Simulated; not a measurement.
# Effective band structure of Ni3Ge, part 2 of 2

Wanted: the spectral function A(k,E) of Ni3Ge along the parent's path.

DFT, LDA, plane-wave PAW, default files, scalar-relativistic.

So far: Set-up; Unfolding onto the small cell.

**2. Unfolding onto the small cell (continued)**

The DOS has structure finer than the step of the table below, so its rows give means over 1 eV, whole bins alone (the curve runs from -26.2 to 11.0 eV). Peaks (eV: height): total -24.7: 100, -1.2: 16.5; Ni 3d -3.7: 5.57, -3.0: 8.40, -2.2: 12.3, -1.2: 16.0; Ge 4p -5.1: 0.785, -3.9: 2.52, 0.7: 0.901; Ni 4s -3.5: 1.15, 4.9: 0.634, 7.8: 0.546, 9.2: 0.412; Ge 4s -9.5: 0.650, -5.7: 0.101, -0.5: 0.280, 5.0: 0.126.

* holds the states left over by the projection beside any projected weight of its own. Table of DOS by E, zero at the Fermi level; means over each step; values in states/eV/cell:

```csv
E (eV),total,Ni 3d,Ge 4p,Ni 4s,Ge 4s,Ni 4p*,Ge 3d
-25,10.00,0.00437,4.9e-4,0.00436,6.3e-5,2.6e-4,9.99
-24,0,0,0,0,0,0,0
-23,0,0,0,0,0,0,0
-22,0,0,0,0,0,0,0
-21,0,0,0,0,0,0,0
-20,0,0,0,0,0,0,0
-19,0,0,0,0,0,0,0
-18,0,0,0,0,0,0,0
-17,0,0,0,0,0,0,0
-16,0,0,0,0,0,0,0
-15,0,0,0,0,0,0,0
-14,0,0,0,0,0,0,0
-13,0.00454,8.9e-5,3.3e-5,0.00276,0.00166,2.0e-6,0
-12,0.257,0.00553,0.0103,0.133,0.107,8.4e-4,0
-11,0.638,0.0220,0.0390,0.227,0.345,0.00501,1.4e-4
-10,0.855,0.0750,0.0556,0.142,0.573,0.00990,1.4e-4
-9,0.246,0.0523,0.00995,0.00651,0.175,0.00217,0
-8,0.0443,0.00341,0.0213,0.0186,6.9e-4,2.9e-4,0
-7,0.551,0.0661,0.259,0.198,0.0223,0.00534,1.3e-4
-6,1.36,0.322,0.596,0.342,0.0813,0.0179,3.7e-4
-5,1.51,0.639,0.564,0.227,0.0562,0.0210,5.3e-4
-4,4.04,2.82,0.837,0.296,0.0125,0.0722,0.00116
-3,5.55,5.02,0.164,0.232,0.00501,0.127,0.00172
-2,6.25,5.78,0.194,0.0812,0.0143,0.176,0.00102
-1,10.7,10.1,0.135,0.212,0.117,0.189,0.00234
0,2.53,2.33,0.109,0.0266,0.0248,0.0346,1.4e-4
1,2.16,1.30,0.579,0.135,0.0698,0.0764,3.0e-4
2,1.20,0.445,0.449,0.127,0.0877,0.0937,2.8e-4
3,0.849,0.223,0.352,0.122,0.0527,0.0978,1.8e-4
4,0.709,0.134,0.227,0.195,0.0318,0.121,1.7e-4
5,1.14,0.143,0.127,0.559,0.0892,0.217,3.6e-4
6,1.39,0.111,0.157,0.505,0.0649,0.558,2.9e-4
7,1.39,0.0925,0.179,0.419,0.0254,0.676,2.0e-4
8,1.39,0.0722,0.180,0.359,0.0122,0.766,1.4e-4
9,1.53,0.0559,0.202,0.359,0.00884,0.906,1.1e-4
10,1.35,0.0354,0.129,0.227,0.00406,0.950,0
```

Sums over each group's atoms; a table of it gives point samples, which can step over narrow peaks. DOS of the group against E, zero at the Fermi level; values in states/eV:

```csv
E (eV),Ni2: Ni 3d,Ge1: Ge 4p,Ni2: Ni 4s,Ge1: Ge 4s,Ge1: Ge 3d
-15.0,0,0,0,0,0
-12.5,0.00133,8.8e-4,0.0406,0.0253,0
-10.0,0.0696,0.0585,0.140,0.564,1.3e-4
-7.5,0.0213,0.123,0.106,0.00549,0
-5.0,0.846,0.655,0.280,0.0745,6.0e-4
-2.5,5.90,0.143,0.130,0.00774,9.2e-4
0.0,1.69,0.0554,0.00669,5.9e-4,0
2.5,0.314,0.413,0.133,0.0727,2.4e-4
5.0,0.145,0.130,0.600,0.113,3.8e-4
7.5,0.0905,0.210,0.438,0.0200,1.9e-4
10.0,0.0311,0.104,0.178,0.00315,0
```

Simulated valence spectra by photon energy, shown to 13 eV, since a deeper line would dwarf them at some energies; the 100 % can be that line's tail at the edge; this run's widths, added to any smearing of the DOS itself: Gaussian 0.1 eV, Lorentzian 0.1 eV plus 0.03 an eV of depth. Table of intensity by binding energy, zero at the Fermi level; values in % of the maximum within 13 eV:

```csv
binding energy (eV),21.2 eV,150 eV,1486.7 eV,2984.3 eV,8047.8 eV
-1.0,0.866,0.852,0.910,0.983,1.20
-0.5,1.63,1.61,1.68,1.78,2.06
0.0,13.4,13.3,13.4,13.4,12.0
0.5,41.9,41.2,43.3,48.1,68.4
1.0,81.1,80.5,81.7,84.4,88.4
1.5,55.6,55.2,55.4,55.5,49.0
2.0,46.0,43.8,44.9,46.7,47.1
2.5,45.0,43.8,44.6,45.9,45.3
3.0,49.0,47.4,48.6,50.7,53.6
3.5,32.1,28.4,31.7,38.0,62.4
4.0,33.8,23.1,28.2,35.8,57.6
4.5,11.9,7.63,10.2,14.4,29.7
5.0,12.5,6.59,10.4,17.1,43.0
5.5,9.75,4.19,8.00,14.8,42.4
6.0,9.08,3.29,7.59,15.5,48.6
6.5,6.02,1.85,5.04,10.9,35.8
7.0,3.52,1.01,3.03,6.74,22.7
7.5,1.85,0.583,1.72,3.79,12.8
8.0,0.634,0.353,0.822,1.70,5.91
8.5,0.437,0.330,0.846,1.91,7.51
9.0,0.656,0.593,1.98,5.21,23.0
9.5,1.32,1.17,5.34,15.5,71.6
10.0,1.23,0.964,5.74,17.2,80.9
10.5,1.02,0.765,5.46,16.7,78.8
11.0,0.644,0.542,4.02,12.3,57.6
11.5,-,0.391,2.74,8.24,38.3
12.0,-,0.298,1.83,5.32,24.3
12.5,-,0.219,0.957,2.51,10.9
```

Maxima picked by a test of local sharpness, so broad peaks and shoulders can be missing; peaks within 0.45 eV of a curve's cut are left out. Valence peaks, by row:

```csv
photon energy (eV),binding energy (eV),height (% of the maximum within 13 eV),main shell,its share (%)
21.2,5.05,12.66,Ge 4p,50.37
21.2,3.85,43.76,Ni 3d,71.59
21.2,2.95,50.29,Ni 3d,95.58
21.2,2.25,67.99,Ni 3d,95.79
21.2,1.2,100,Ni 3d,98.47
21.2,0.3,35.63,Ni 3d,98.75
150,24.75,80.9,Ge 3d,99.95
150,3.75,33.29,Ni 3d,98.95
150,2.95,48.91,Ni 3d,99.66
150,2.25,66.19,Ni 3d,99.77
150,1.2,100,Ni 3d,99.85
150,0.3,35.75,Ni 3d,99.81
1487,24.75,165.8,Ge 3d,99.96
1487,5.05,10.46,Ni 3d,58.46
1487,3.8,38.34,Ni 3d,84.36
1487,2.95,49.99,Ni 3d,95.99
1487,2.25,66.95,Ni 3d,97.12
1487,1.2,100,Ni 3d,98.31
1487,0.3,35.88,Ni 3d,97.91
2984,24.75,176.9,Ge 3d,99.94
2984,5.9,15.61,Ge 4p,35.63
2984,5.1,17.53,Ge 4p,34.73
2984,3.8,46.3,Ni 3d,67.8
2984,2.95,51.93,Ni 3d,89.7
2984,2.25,67.93,Ni 3d,92.9
2984,1.2,100,Ni 3d,95.41
8048,24.75,148.5,Ge 3d,99.78
8048,10.15,81.05,Ge 4s,85.79
8048,6,48.7,Ni 4s,42.79
8048,5.15,45.96,Ni 4s,36.92
8048,3.85,69.02,Ge 4p,39.92
8048,3.6,65.94,Ni 4s,47.68
8048,3,54.31,Ni 3d,62.13
8048,2.25,62.07,Ni 3d,74.63
8048,1.15,89.11,Ni 3d,77.6
8048,0.8,100,Ni 3d,49.77
```

The intensity has structure finer than the step of the table below, so its rows give means over 1 eV, whole bins alone (the curve runs from -26.2 to 1.38 eV). Peaks (eV: height): Ge K-beta valence -4.5: 100.0; Ge L3-N1 -10.1: 99.9, -0.7: 21.5; Ni L-alpha -1.1: 100.0.

Shapes are the site's partial DOS without matrix elements, which overweights lines from ligand s bands. Table of intensity by emission energy less the core level's binding energy, zero at the Fermi level; means over each step; values in % of the unpolarised maximum:

```csv
emission energy less the core level's binding energy (eV),Ge K-beta valence,Ge L3-N1,Ni L-alpha
-25,0.590,0.318,0.0804
-24,0.649,0.363,0.0792
-23,0.714,0.418,0.0755
-22,0.798,0.491,0.0808
-21,0.903,0.586,0.0890
-20,1.03,0.712,0.0992
-19,1.20,0.885,0.112
-18,1.40,1.13,0.127
-17,1.68,1.51,0.146
-16,2.05,2.12,0.169
-15,2.58,3.23,0.200
-14,3.40,5.71,0.242
-13,4.85,13.5,0.312
-12,7.45,36.2,0.454
-11,11.1,75.0,0.755
-10,14.5,96.0,1.26
-9,19.1,55.5,1.31
-8,31.9,18.7,1.39
-7,57.6,14.0,2.79
-6,84.7,17.8,6.31
-5,97.9,14.6,13.3
-4,95.2,7.65,34.6
-3,69.2,5.18,62.2
-2,46.0,7.76,79.3
-1,31.1,18.0,91.8
0,18.5,12.1,37.4
```

Window up to 11.0 eV. Shell moments, by row:

```csv
element,shell,occupied states an atom,centre of occupied part (eV),rms width of occupied part (eV),centre up to the window's top (eV),rms width up to the window's top (eV)
Ge,4s,1.534,-8.818,3.165,-5.919,6.124
Ge,4p,2.904,-4.796,1.964,-0.4363,5.185
Ge,3d,9.997,-24.72,0.604,-24.72,0.7436
Ni,4s,0.7125,-5.922,3.451,1.424,6.711
Ni,4p*,0.2164,-2.523,1.948,6.769,4.027
Ni,3d,8.938,-2.084,1.433,-1.639,2.044
```

Recipe: projected DOS times atomic cross section and asymmetry factor (linear light, 54.7° from the polarisation), occupied states only, Fermi edge at 300 K, a Lorentzian width of 0.1 eV growing by 0.03 eV per eV of binding energy, and a resolution of 0.1 eV. Curves are cut 10 eV under the photon energy, above any shell that the free atom's threshold puts out of reach, or at the lower edge of the window: 11.2 eV at 21.2 eV, 26.2 eV at 150 eV, 26.2 eV at 1486.7 eV, 26.2 eV at 2984.3 eV and 26.2 eV at 8047.8 eV. A star in tables and legends marks shells that hold the states left over by the projection (1.4 % of the filled ones), a stand-in for orbitals that the files don't project on. Matrix elements of the solid and inelastic losses aren't modelled, nor non-dipole terms, which matter above 3 keV.

Share of each shell in the spectrum's area (%), by photon energy:

```csv
shell,21.2 eV,150 eV,1486.7 eV,2984.3 eV,8047.8 eV
Ge 4s,0.0,0.2,2.9,8.2,28.8
Ge 4p,12.3,0.2,2.6,5.2,8.8
Ge 3d,0.0,33.1,47.1,43.2,25.3
Ni 4s,0.4,0.2,1.9,5.3,17.3
Ni 3d,86.9,66.3,45.3,37.8,19.4
```

Cross sections used, in Mb an electron:

```csv
shell,21.2 eV,150 eV,1486.7 eV,2984.3 eV,8047.8 eV
Ge 4s,0.0022,0.028,7.4e-4,1.9e-4,2.2e-5
Ge 4p,0.73,0.012,3.6e-4,6.3e-5,3.5e-6
Ge 3d,-,0.63,0.0019,1.6e-4,3.0e-6
Ni 4s,0.034,0.015,3.6e-4,8.8e-5,9.4e-6
Ni 3d,0.56,0.45,6.8e-4,5.0e-5,8.4e-7
```

States with weight above 0.08 nearest the zero at Γ of the zone, within the window kept, -7.8 to 3.9 eV (levels that the program groups as degenerate share a row):

```csv
E (eV),"weight, total",spin
-3.82,0.29,down
-3.82,0.29,up
-3.43,0.50,down
-3.43,0.50,up
-1.47,1.75,down
-1.47,1.75,up
-0.58,1.16,down
-0.58,1.16,up
```

States with weight above 0.08 nearest the zero at X of the zone, within the window kept, -7.8 to 3.9 eV (levels that the program groups as degenerate share a row):

```csv
E (eV),"weight, total",spin
-1.47,0.42,down
-1.47,0.42,up
-0.98,0.98,down
-0.98,0.98,up
-0.58,0.28,down
-0.58,0.28,up
-0.29,0.33,down
-0.29,0.33,up
0.02,1.00,down
0.02,1.00,up
```

States with weight above 0.08 nearest the zero at U of the zone, within the window kept, -7.8 to 3.9 eV (levels that the program groups as degenerate share a row):

```csv
E (eV),"weight, total",spin
-1.30,0.22,down
-1.30,0.22,up
-1.19,0.25,down
-1.19,0.25,up
-1.08,0.10,down
-1.08,0.10,up
-0.83,0.57,down
-0.83,0.57,up
-0.33,0.45,down
-0.33,0.45,up
```

States with weight above 0.08 nearest the zero at K of the zone, within the window kept, -7.8 to 3.9 eV (levels that the program groups as degenerate share a row):

```csv
E (eV),"weight, total",spin
-1.30,0.22,down
-1.30,0.22,up
-1.19,0.25,down
-1.19,0.25,up
-1.08,0.10,down
-1.08,0.10,up
-0.83,0.57,down
-0.83,0.57,up
-0.33,0.45,down
-0.33,0.45,up
```

At this lattice the functional leaves a pressure of -7.8 GPa, which narrows the bands against the functional's own equilibrium. The starting moments died away, so the state found is non-magnetic. At the Fermi level the DOS is 1.65 states/eV a cell, and on the broadened curves Ni 3d holds 96 % of the total there.

**3. Results**

```
least gap of the main run, on its meshes and path                                                       : under 0.05 eV or none
weight of the stored levels near the edges (6 eV each way at most) held by levels of under half a state : 51 %, in 20.6 levels a point
strongest listed peak within 13 eV of the zero, at 1486.7 eV                                            : 1.2 eV binding, mostly Ni 3d
strongest listed peak within 13 eV of the zero, at 21.2 eV                                              : 1.2 eV binding, mostly Ni 3d
Ni 3d centre of the filled part                                                                         : -2.08 eV (8.9 states an atom)
```

In words: In Ni3Ge, 21 % of the unfolded weight of the stored levels near the edges (6 eV each way at most) lies in levels of weight 0.8 or more, which follow one band of the small cell, and 51 % in levels under 0.5; close or degenerate levels can share a band's weight without a visible splitting, and the cell has no clear gap on its mesh. At 21.2 eV the valence spectrum has its highest listed peaks within 10.8 eV at 0.3 eV (Ni 3d), 1.2 eV (Ni 3d), 2.2 eV (Ni 3d), 3.0 eV (Ni 3d) and 3.9 eV (Ni 3d). At 1486.7 eV the valence spectrum has its highest listed peaks within 13 eV at 0.3 eV (Ni 3d), 1.2 eV (Ni 3d), 2.2 eV (Ni 3d), 3.0 eV (Ni 3d) and 3.8 eV (Ni 3d), and the deeper Ge 3d line at 24.8 eV is higher still (without the spin–orbit splitting that a measurement shows). The shell named is the one with most of the intensity, cross sections included, not always the one with most states there. In the main run, from 1486.7 eV towards hard X-rays the Ge 4s share grows by 26 points, as its cross section falls more slowly with photon energy than those of the shells it gains on. The structure comes from a computed Materials Project entry, not from a measurement. Semilocal functionals put filled localised shells such as Ge 3d too near the top of the filled states. The small cell is a construct: the lattice that results if the sites told apart by the superstructure are taken as alike. No such crystal need exist. Point labels of the unfolded spectra are those of the small cell's ideal zone; band tables of other cells use their own zones, and a strained cell shifts the points a little. In an ordered cell, fractional weights come from the new period, which folds the small cell's bands onto each other and mixes them.

The run (SCF, states at listed k-points, bands and DOS, LDA, spin-polarised, Ni3Ge, 4 atoms, k-mesh 10×10×10, cutoff 420 eV, dense mesh 14×14×14) took 24 s on 2 threads of Arm Neoverse V2, shared host.

[Logs are printed without paths, hosts, clocks, repeated set-up lines and the standing remarks that a program may print on its own settings, such as how far it seeks lower states.]

[Hosts, paths, dates, database ids (printed as entryN), source tags and the programs' standing remarks are cut or masked in the printed files.]

[Maps of the electrostatic potential energy from the program leave out the sawtooth potential of an applied field or a dipole correction, so their vacuum need not be flat; work functions include it.]
